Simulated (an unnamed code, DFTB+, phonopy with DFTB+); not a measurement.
**NiH (Fm-3m): cheap methods against DFT phonons**

Wanted: phonons of NiH (Fm-3m) from tight binding beside DFT, with their cost.

Program: the unnamed code. Level of theory: DFT PBEsol, scalar-relativistic, plane waves, PAW (first level). Results are calculated unless marked as measured.

## (1) The starting structure

It takes space group Fm-3m (No. 225, cubic). The conventional cell has a = 3.677 Å, b = 3.677 Å, c = 3.677 Å, α = 90.00°, β = 90.00°, γ = 90.00°. Ni has 6 H at 1.84 Å nearest. H has 6 Ni at 1.84 Å nearest. Farther neighbours are not listed.

## (2) A probe with smearing

A cheap run with smearing and empty bands tells whether the crystal has a gap, which sets the smearing width and the k meshes later on.

File input.yaml:

```yaml
crystal:
  lattice:
    - [-1.83867125, 0.0, 1.83867125]
    - [0.0, 1.83867125, 1.83867125]
    - [-1.83867125, 1.83867125, 0.0]
  atoms:
    - { symbol: Ni, position: [0.0, 0.0, 0.0] }
    - { symbol: H, position: [0.5, 0.5, 0.5] }
kpoints:
  mp_grid: { grid: [8, 8, 8] }
hamiltonian:
  xc: pbesol
scf:
  occupations: { method: gaussian, width: 0.1 }
output:
  forces: true
  stress: true
  eigenvalues: true
```

The run is started by

```sh
> dft run input.yaml --threads 2 --pin off --max-ram 5120MiB --backend cpu --events-out ev --progress --plain --runs-dir out
```

Numbers of over 12 decimals in the logs are rounded to 6 here.

Log:

```text
Engine: dft, x86_64-unknown-linux-gnu
Pseudopotentials: kind: paw
Pseudopotential: Ni, paw, valence charge 18, recommended cutoff 420 eV (normal), Ni.paw
Pseudopotential: H, paw, valence charge 1, recommended cutoff 420 eV (normal), H.paw
Functional definition: PBEsol
  exchange = pbesol_x
  correlation = pbesol_c
Crystal: 2 atoms, lattice volume = 12.432 Å³
Basis set: ecut = 420 eV, 259 PW (Γ), exchange–correlation on 36×36×36 points (8 copies of the dense FFT grid, shifted against one another)
Bands: 14, of which v1, the nominal top of the filled ones, is band 10 counted from 1 (9 counted from 0)
Symmetry: 48 space group operations
Space group: Fm-3m (ITA 225), of the structure as read, at distance tolerance 2.3e-5 Å
k-points: 29 of 512
Non-local potential: Ni, projectors of the file, l = 0: 3, l = 1: 2, l = 2: 3, l = 3: 1
Non-local potential: H, projectors of the file, l = 0: 2, l = 1: 1
[...]
E_ewald      = -2994.217952
  E_core_change = 0.197289  (= ΣΔE_core)
  E_smearing   = -0.006576  (= −TS)
  E_closure    = 0.000000  (closes the sum)
  Σ components = -5820.854292   (vs F -5820.854292, Δ=0.00e0)
--- Forces (eV/Å), atoms counted from 1 ---
  atom   1  Ni     0.00000000     0.00000000     0.00000000
  atom   2  H     -0.00000000    -0.00000000    -0.00000000
  max |Σ_I F_I| component: 2.96e-31 eV/Å
--- Stress (GPa, compression-positive) ---
       -1.050795      -0.000000      -0.000000
       -0.000000      -1.050795       0.000000
        0.000000      -0.000000      -1.050795
  P = ⅓ Tr σ = -1.0508 GPa (-10.508 kbar)
--- Band table (eV; the first three rows and the last of 29) ---
  k-point 0: bands = [... 6 lower, 15.1934, 15.1934, 16.0616, 16.0616, 32.3114, 38.3591, 38.5267, 38.5267]
  k-point 1: bands = [... 6 lower, 15.2946, 15.2946, 16.0089, 16.0089, 29.9180, 35.8888, 38.1599, 38.1599]
  k-point 2: bands = [... 6 lower, 15.2806, 15.2806, 16.1715, 16.1715, 25.8002, 32.9273, 37.7121, 37.7121]
  k-point 28: bands = [... 6 lower, 14.3227, 15.8220, 17.0329, 20.5588, 22.6559, 22.6559, 25.1218, 40.1280]
[key lines of the parts left out:]
SCF converged after 6 iterations
Free energy (F): -5820.854292 eV
Fermi energy:    17.372687 eV
```

Wall time 0.2 s (2 threads of AMD EPYC 9R45, shared host); peak memory 0.32 GiB; 0.3 s of CPU time.

Numbers from this step:

```yaml
pressure: -1.051 GPa
volume_per_atom: 6.216 Å³
gap_on_the_k_mesh: 0 eV
```

No gap opens on this mesh, so smearing is kept; the start stands at -1.1 GPa.

## (3) Relaxation

Harmonic phonons need atoms free of forces, and the cell at zero pressure is wanted, so the reference level first brings cell and atoms to rest.

Changes to input.yaml since step 2:

```diff
@@ -9,3 +9,3 @@
 kpoints:
-  mp_grid: { grid: [8, 8, 8] }
+  mp_grid: { grid: [18, 18, 18] }
 hamiltonian:
@@ -18 +18,6 @@
   eigenvalues: true
+relax:
+  adjacent_minimum: "off"
+  f_tol: 0.005
+  max_steps: 80
+  cell: { stress_tol: 0.05 }
```

Log:

```text
[...]
Crystal: 2 atoms, lattice volume = 12.432 Å³
Basis set: ecut = 420 eV, 259 PW (Γ), exchange–correlation on 36×36×36 points (8 copies of the dense FFT grid, shifted against one another)
Bands: 14, of which v1, the nominal top of the filled ones, is band 10 counted from 1 (9 counted from 0)
Symmetry: 48 space group operations
[...]
k-points: 195 of 5832
[...]
SCF iter   1: F=—  HF=-5820.862194 eV  |F-HF|=—  |Δ(HF+E_count)|=         —  Δρ=1.78e-2  dr2=1.79e-2  ethr=1.77e-3  ⟨swp⟩=5.0  Hψ=13484  notcnv=0
[...]
SCF iter   6: F=-5820.857663 eV  HF=-5820.857663 eV  |F-HF|=0.00e0  |Δ(HF+E_count)|=   3.47e-9  Δρ=5.83e-7  dr2=1.20e-11  ethr=6.38e-11  ⟨swp⟩=3.3  Hψ=10374  notcnv=0
SCF 1 converged in 6 iterations: F = -5820.857663 eV  dr2 = 1.20e-11
[...]
relax step   1: F+E_penalty+E_count = -5820.85766332 eV  Δ(F+E_penalty+E_count) = +0.000e0 eV  max|allowed force component| = 1.545e-30 eV/Å  Δτ_max = 0.0000 Å  P = -1.339 GPa  Ω = 12.432 Å³  (6 SCF iters, dr2 threshold 1.00e-7 eV, accepted)
[...]
relax step   2: F+E_penalty+E_count = -5820.85798353 eV  Δ(F+E_penalty+E_count) = -3.202e-4 eV  max|allowed force component| = 2.794e-31 eV/Å  Δτ_max = 0.0000 Å  P = -0.543 GPa  Ω = 12.387 Å³  energy of the carried Pulay correction = +5.617e-5 eV  (6 SCF iters, dr2 threshold 2.00e-7 eV, accepted)
[...]
relax step   4: F+E_penalty+E_count = -5820.85798644 eV  Δ(F+E_penalty+E_count) = +8.641e-5 eV  max|allowed force component| = 1.890e-31 eV/Å  Δτ_max = 0.0000 Å  P = +0.004 GPa  Ω = 12.357 Å³  stress off target by 4.16e-3 GPa  SCF on the basis re-selected at this cell (its energy is not comparable with the rows above)  (8 SCF iters)
basis re-selected at this cell: Δ(F+E_penalty+E_count) = +8.641e-5 eV, ΔP = -0.002 GPa vs the last step (what re-selecting the basis moved, of the pressure what is left beyond the Pulay correction that the steps carried, after the strain that the cell walked since its last selection, with what the two solves' SCF thresholds leave and, on support functions, any second-order correction that the steps lacked; it is no m [...]
SCF converged after 8 iterations
Free energy (F): -5820.857986 eV
[...]
Internal energy: -5820.854620 eV  (E = F + TS)
E sigma→0 (E₀):  -5820.856303 eV
Entropy (-TS):   -0.003366 eV (-1.683 meV/atom)
Fermi energy:    17.413207 eV
[...]
--- Stress (GPa, compression-positive) ---
        0.004160      -0.000000      -0.000000
       -0.000000       0.004160       0.000000
       -0.000000       0.000000       0.004160
  P = ⅓ Tr σ = 0.0042 GPa (0.042 kbar)
--- Band table (eV; the first three rows and the last of 195) ---
  k-point 0: bands = [... 6 lower, 15.2964, 15.2964, 16.1705, 16.1705, 32.5150, 38.5369, 38.7299, 38.7299]
  k-point 1: bands = [... 6 lower, 15.3211, 15.3211, 16.1553, 16.1553, 31.9395, 37.8475, 38.6403, 38.6403]
  k-point 2: bands = [... 6 lower, 15.3819, 15.3819, 16.1234, 16.1234, 30.5291, 36.4446, 38.4264, 38.4264]
  k-point 194: bands = [... 6 lower, 14.6312, 15.9651, 17.1511, 20.7204, 22.1072, 23.5265, 25.3444, 40.0163]
--- Relaxed structure (3 steps of the walk, 3 accepted, 1 SCFs on fresh bases) ---
  F+E_penalty+E_count = -5820.85798644 eV   max|allowed force component| = 1.890e-31 eV/Å   (the final SCF, on the basis selected at the relaxed cell)
  cell:  # Å, volume = 12.3567 Å³
    - [-1.834950, 0, 1.834950]
    - [0, 1.834950, 1.834950]
    - [-1.834950, 1.834950, 0]
  atoms:
    - { symbol: Ni, position: [0, 0, 0] }
    - { symbol: H, position: [0.5, 0.5, 0.5] }
```

Elapsed: 2 s, on 2 threads; peak memory 0.39 GiB; 3.6 s of CPU time.

Step by step:

```
step  energy less that of the first step (eV)  largest force component (eV/Å)  pressure (GPa)  volume (Å³)
   1                                   0.0000                          0.0000           -1.34        12.43
   2                                  -0.0003                          0.0000           -0.54        12.39
   3                                  -0.0004                          0.0000            0.01        12.36
  4*                                  -0.0003                          0.0000            0.00        12.36
```

Relaxation steps marked * repeat the geometry before them on a plane-wave basis chosen anew for their cell, so energy and pressure can jump there.

Forces are held to the 48 operations that the run works with; a distortion that breaks them can't arise in this run.

```
conventional cell, symmetrised  before  after  change
                         a (Å)   3.677  3.670  -0.2 %
                         b (Å)   3.677  3.670  -0.2 %
                         c (Å)   3.677  3.670  -0.2 %
              volume (Å³/atom)    6.22   6.18  -0.6 %
```

The relaxed structure:

```xyz
2
Lattice="-1.8349 0.0000 1.8349 0.0000 1.8349 1.8349 -1.8349 1.8349 0.0000" Properties=species:S:1:pos:R:3 pbc="T T T"
Ni    0.0000    0.0000    0.0000
H    -1.8349    1.8349    1.8349
```

Worked out from the results:

```yaml
pressure: 0.004160 GPa
volume_per_atom: 6.178 Å³
```

## (4) Tight relaxation

Linear response wants forces and stress near zero, so the relaxation is tightened. Mesh or smearing change with it, which can move the cell a little.

File input.yaml:

```yaml
crystal:
  lattice:
    - [-1.8349499703, 0.0, 1.8349499703]
    - [0.0, 1.8349499703, 1.8349499703]
    - [-1.8349499703, 1.8349499703, 0.0]
  atoms:
    - { symbol: Ni, position: [0.0, 0.0, 0.0] }
    - { symbol: H, position: [0.5, 0.5, 0.5] }
kpoints:
  mp_grid: { grid: [20, 20, 20] }
hamiltonian:
  xc: pbesol
scf:
  occupations: { method: methfessel_paxton, width: 0.15 }
output:
  forces: true
  stress: true
  eigenvalues: true
  write_density: true
  write_potential: true
  elf: true
  volumetric_format: npy
relax:
  adjacent_minimum: "off"
  f_tol: 0.001
  max_steps: 60
  cell: { stress_tol: 0.01 }
```

Log:

```text
[...]
Crystal: 2 atoms, lattice volume = 12.357 Å³
Basis set: ecut = 420 eV, 259 PW (Γ), exchange–correlation on 36×36×36 points (8 copies of the dense FFT grid, shifted against one another)
Bands: 14, of which v1, the nominal top of the filled ones, is band 10 counted from 1 (9 counted from 0)
Symmetry: 48 space group operations
[...]
k-points: 256 of 8000
[...]
SCF iter   1: F=—  HF=-5820.860276 eV  |F-HF|=—  |Δ(HF+E_count)|=         —  Δρ=1.79e-2  dr2=1.80e-2  ethr=1.77e-3  ⟨swp⟩=4.8  Hψ=17121  notcnv=0
[...]
SCF iter   5: F=-5820.855739 eV  HF=-5820.855739 eV  |F-HF|=1.86e-8  |Δ(HF+E_count)|=   7.77e-8  S|Δr|=    0.00e0  Δρ=1.50e-5  dr2=1.18e-8  ethr=5.26e-10  ⟨swp⟩=10.2  Hψ=27387  notcnv=0
SCF 1 converged in 5 iterations: F = -5820.855739 eV  dr2 = 1.18e-8
  Residual-converged pass: ⟨swp⟩=1.0  Hψ=4612  notcnv=0  max |occ|·‖R‖ = 7.1e-9 eV (tolerance 1.0e-8 eV)  dr2=1.18e-8  dr2_onsite=1.06e-8  max |Δocc| = 1.1e-10
[...]
relax step   1: F+E_penalty+E_count = -5820.85573886 eV  Δ(F+E_penalty+E_count) = +0.000e0 eV  max|allowed force component| = 3.648e-30 eV/Å  Δτ_max = 0.0000 Å  P = -0.036 GPa  Ω = 12.357 Å³  (5 SCF iters, dr2 threshold 1.00e-7 eV, accepted)
[...]
relax step   2: F+E_penalty+E_count = -5820.85574057 eV  Δ(F+E_penalty+E_count) = -1.708e-6 eV  max|allowed force component| = 3.065e-30 eV/Å  Δτ_max = 0.0000 Å  P = -0.016 GPa  Ω = 12.356 Å³  energy of the carried Pulay correction = +1.495e-6 eV  (2 SCF iters, dr2 threshold 3.31e-9 eV, accepted)
[...]
relax step   4: F+E_penalty+E_count = -5820.85573732 eV  Δ(F+E_penalty+E_count) = +4.512e-6 eV  max|allowed force component| = 1.643e-30 eV/Å  Δτ_max = 0.0000 Å  P = +0.002 GPa  Ω = 12.355 Å³  stress off target by 1.81e-3 GPa  SCF on the basis re-selected at this cell (its energy is not comparable with the rows above)  (4 SCF iters)
[...]
SCF converged after 4 iterations
Stability not checked: this state was not tested for a lower state beside it, because cold or Methfessel-Paxton smearing, or corrected tetrahedra, fill the levels in a way that the test cannot read (fill_not_monotonic; see scf.lower_state_search)
Free energy (F): -5820.855737 eV
[...]
Internal energy: -5820.857272 eV  (E = F + TS)
E sigma→0 (E₀):  -5820.856121 eV
Entropy (-TS):   0.001534 eV (0.767 meV/atom)
Fermi energy:    17.415116 eV
[...]
--- Stress (GPa, compression-positive) ---
        0.001808      -0.000000      -0.000000
       -0.000000       0.001808       0.000000
       -0.000000       0.000000       0.001808
  P = ⅓ Tr σ = 0.0018 GPa (0.018 kbar)
--- Band table (eV; the first three rows and the last of 256) ---
  k-point 0: bands = [... 6 lower, 15.3009, 15.3009, 16.1751, 16.1751, 32.5199, 38.5421, 38.7354, 38.7354]
  k-point 1: bands = [... 6 lower, 15.3210, 15.3210, 16.1627, 16.1627, 32.0483, 37.9764, 38.6621, 38.6621]
  k-point 2: bands = [... 6 lower, 15.3730, 15.3730, 16.1341, 16.1341, 30.8579, 36.7406, 38.4799, 38.4799]
  k-point 255: bands = [... 6 lower, 14.4250, 15.9340, 17.1563, 20.7082, 22.8114, 22.8114, 25.3063, 40.3748]
--- Relaxed structure (3 steps of the walk, 3 accepted, 1 SCFs on fresh bases) ---
[...]
cell:  # Å, volume = 12.3546 Å³
    - [-1.834843, 0, 1.834843]
    - [0, 1.834843, 1.834843]
    - [-1.834843, 1.834843, 0]
  atoms:
    - { symbol: Ni, position: [0, 0, 0] }
    - { symbol: H, position: [0.500000, 0.500000, 0.500000] }
```

Elapsed: 2.4 s, on 2 threads; peak memory 0.41 GiB; 4.3 s of CPU time.

Little changed from the start: no atom moved by 0.005 Å and no cell edge by 0.1 %.

Numbers from this step:

- pressure: 0.001808 GPa
- volume per atom: 6.177 Å³

The pressure is down to 0.002 GPa, small enough for phonons.

## (5) Linear response in the unnamed code

Linear response needs no supercell and no finite shift, so it serves as the reference.

File input.yaml:

```yaml
crystal:
  lattice:
    - [-1.8348434084, 0.0, 1.8348434084]
    - [0.0, 1.8348434084, 1.8348434084]
    - [-1.8348434084, 1.8348434084, 0.0]
  atoms:
    - { symbol: Ni, position: [0.0, 0.0, 0.0] }
    - { symbol: H, position: [0.5, 0.5, 0.5] }
kpoints:
  mp_grid: { grid: [21, 21, 21] }
hamiltonian:
  xc: pbesol
scf:
  occupations: { method: methfessel_paxton, width: 0.15 }
output:
  eigenvalues: true
phonons:
  method: dfpt
  qmesh: [3, 3, 3]
  temperatures: { t_max: 1000, t_step: 50 }
  qpath:
    path:
      - [[0.0, 0.0, 0.0], [0.0, 0.5, 0.5], [0.0, 0.625, 0.375]]
      - [[-0.375, 0.375, 0.0], [0.0, 0.0, 0.0], [0.0, 0.5, 0.0], [-0.25, 0.5, 0.25], [0.0, 0.5, 0.5]]
    npoints: 12
```

Log:

```text
[...]
Crystal: 2 atoms, lattice volume = 12.355 Å³
Basis set: ecut = 420 eV, 259 PW (Γ), exchange–correlation on 36×36×36 points (8 copies of the dense FFT grid, shifted against one another)
Bands: 14, of which v1, the nominal top of the filled ones, is band 10 counted from 1 (9 counted from 0)
Symmetry: 48 space group operations
k-points: 286 of 9261
[...]
SCF iter   1: F=—  HF=-5820.859269 eV  |F-HF|=—  |Δ(HF+E_count)|=         —  Δρ=1.75e-2  dr2=1.72e-2  ethr=1.77e-3  ⟨swp⟩=4.8  Hψ=19184  notcnv=0
[...]
SCF iter   7: F=-5820.854938 eV  HF=-5820.854938 eV  |F-HF|=3.64e-12  |Δ(HF+E_count)|=  1.46e-11  S|Δr|=    0.00e0  Δρ=2.51e-7  dr2=3.04e-12  ethr=1.00e-12  ⟨swp⟩=6.4  Hψ=17127  notcnv=0
SCF 1 converged in 7 iterations: F = -5820.854938 eV  dr2 = 3.04e-12
[...]
phonons: the bands overlap, so this run is a metal and interpolates without the dipole-dipole term. If the crystal is really an insulator or semiconductor, its LO-TO splitting is missing
NSCF: frozen V_eff on 286 k-points
[...]
DFPT response loops at q = (0, 0, 0) (fractional): preconditioner auto → Kerker (q_TF=auto, 2.931 Å⁻¹) (partly filled bands, converged f_vac=0.000); β = 1.00, the filter's whole step (`scf.mixing.beta` (0.50) is not read by the response loops under this deck's `scf.mixing.preconditioner`; to damp them name `kerker` or `kerker_dos`, under which they read `scf.mixing.beta`, and type it under 1.00, their step now; both keys bind the ground state too); Broyden in place of MSR1
[...]
SCF converged after 7 iterations
[...]
Free energy (F): -5820.854938 eV
[...]
Internal energy: -5820.854825 eV  (E = F + TS)
E sigma→0 (E₀):  -5820.854910 eV
Entropy (-TS):   -0.000114 eV (-0.057 meV/atom)
Fermi energy:    17.437647 eV
[...]
--- Band table (eV; the first three rows and the last of 286) ---
  k-point 0: bands = [... 6 lower, 15.3040, 15.3040, 16.1794, 16.1794, 32.5210, 38.5412, 38.7362, 38.7362]
  k-point 1: bands = [... 6 lower, 15.3223, 15.3223, 16.1680, 16.1680, 32.0911, 38.0271, 38.6694, 38.6694]
  k-point 2: bands = [... 6 lower, 15.3703, 15.3703, 16.1411, 16.1411, 30.9927, 36.8650, 38.5008, 38.5008]
  k-point 285: bands = [... 6 lower, 14.4920, 15.9476, 17.1437, 20.5290, 22.6076, 23.1582, 25.4825, 40.1831]
--- Phonons (Γ-DFPT): 2 representative perturbations + reference (Σ response iterations 7) ---
  ASR residual: 1.011e-4 → 0.000e0 eV/Å²; symmetrization residual: 3.416e-8 eV/Å²
  ASR residual per site (eV/Å²): 1.01e-4 9.50e-6
  Γ frequencies (cm⁻¹): 0.00 0.00 0.00 603.60 603.60 603.60
--- Phonons (arbitrary-q DFPT): 4 irreducible q on the 3×3×3 mesh ---
  q = [0.0000, 0.0000, 0.0000] (star 1, of the zone-centre solve; hermiticity 5.14e-8, symmetrization 6.38e-12): -0.00 -0.00 0.00 603.60 603.60 603.60
  q = [0.0000, 0.0000, 0.3333] (star 8, 2 solved perturbations on 4851 of 9261 k-point pairs; hermiticity 2.55e-8, symmetrization 3.32e-12): 129.19 129.19 249.74 695.40 695.40 878.26
  q = [0.0000, 0.3333, 0.3333] (star 6, 4 solved perturbations in 7854 linear systems a pass and spin channel, the states on 2541 of 9261 k-point pairs; hermiticity 2.73e-8, symmetrization 2.82e-11): 162.06 162.06 234.72 637.78 637.78 812.36
[...]
sum rule: each row above includes the acoustic sum rule's correction from the zone centre's row sums; it moved no ω² by more than (1.60 cm⁻¹)²
  mesh force constants: q→R imaginary residual 1.89e-16; ASR residual 1.011e-4 → 0.000e0 eV/Å²; symmetrization residual 5.329e-15 eV/Å²
  interpolated dispersion: 74 rows × 6 modes
  density of states and harmonic sums: on the 30×30×30 q-mesh, interpolated from the force constants of a 3×3×3 supercell (no non-analytic term)
  largest difference from the sums on the solved wave vectors: F 2.16e-2 eV, S 3.11e-5 and C_V 9.56e-6 eV/K
  zero-point energy: 0.172429 eV/cell   skipped modes (ω ≤ 0): 3   left out of the sums: 1.85e-5 of the cell's modes: C_V's classical limit lies that fraction below 3 k_B per atom; for a crystal, a wire or a layer, F and S can be off by more, and a phonons.interpolated_qmesh denser along its periods is the remedy for the sampling
```

Wall time 1.8 min (2 threads); peak memory 2.5 GiB; 3.5 min of CPU time.

Worked out from the results:

| Property | Result |
| --- | --- |
| sum-rule residual before enforcement | 1.01e-4 eV/Å² |
| lowest frequency on the path | 0 cm⁻¹ |
| share of modes beyond 3i cm⁻¹ on the dense interpolated mesh | 0 |
| mean frequency | 463.6 cm⁻¹ |
| Debye temperature (second moment) | 1009 K |
| logarithmic mean frequency | 364.3 cm⁻¹ |
| highest optical zone-centre mode (no LO-TO term) | 603.6 cm⁻¹ |
| lowest optical zone-centre mode | 603.6 cm⁻¹ |
| lowest mode on the q mesh (acoustic ones at the zone centre apart) | 129.2 cm⁻¹ |
| zero-point energy per atom | 86.21 meV |
| heat capacity at 300 K | 16.46 J/(mol atoms K) |
| vibrational entropy at 300 K | 16.46 J/(mol atoms K) |

Frequencies (cm⁻¹) at each irreducible wavevector; negative means imaginary. Frequencies by wavevector:

```
   q (fractions)  star  mode 1  mode 2  mode 3  mode 4  mode 5  mode 6
           0 0 0     1       0       0       0   603.6   603.6   603.6
      0 0 0.3333     8   129.2   129.2   249.7   695.4   695.4   878.3
 0 0.3333 0.3333     6   162.1   162.1   234.7   637.8   637.8   812.4
0 0.3333 -0.3333    12   169.7   218.9   244.4     702   738.7   841.4
```

No LO-TO term; unit eigenvectors of the mass-weighted matrix. Modes at Γ, with each element's share of the kinetic energy:

```
mode  frequency (cm⁻¹)  symmetry  Ni %  H %
   1               0.0       T1u    98    2
   2               0.0       T1u    98    2
   3               0.0       T1u    98    2
   4             603.6       T1u     2   98
   5             603.6       T1u     2   98
   6             603.6       T1u     2   98
```

Displacements in mode 4 (603.6 cm⁻¹), the largest set to 1:
```
Ni1  0.00 -0.01 -0.02
H2   0.00  0.37  1.00
```

The lowest mode on the 3×3×3 mesh, acoustic ones at Γ apart, lies at 129 cm⁻¹.

[end of part 1 of 2]

[Host names and launcher messages were left out of these logs when they were recorded.]

[Logs are printed without paths, hosts, clocks, repeated set-up lines and the standing remarks that a program may print on its own settings, such as how far it seeks lower states.]

[Hosts, paths, dates, database ids (printed as entryN), source tags and the programs' standing remarks are cut or masked in the printed files.]
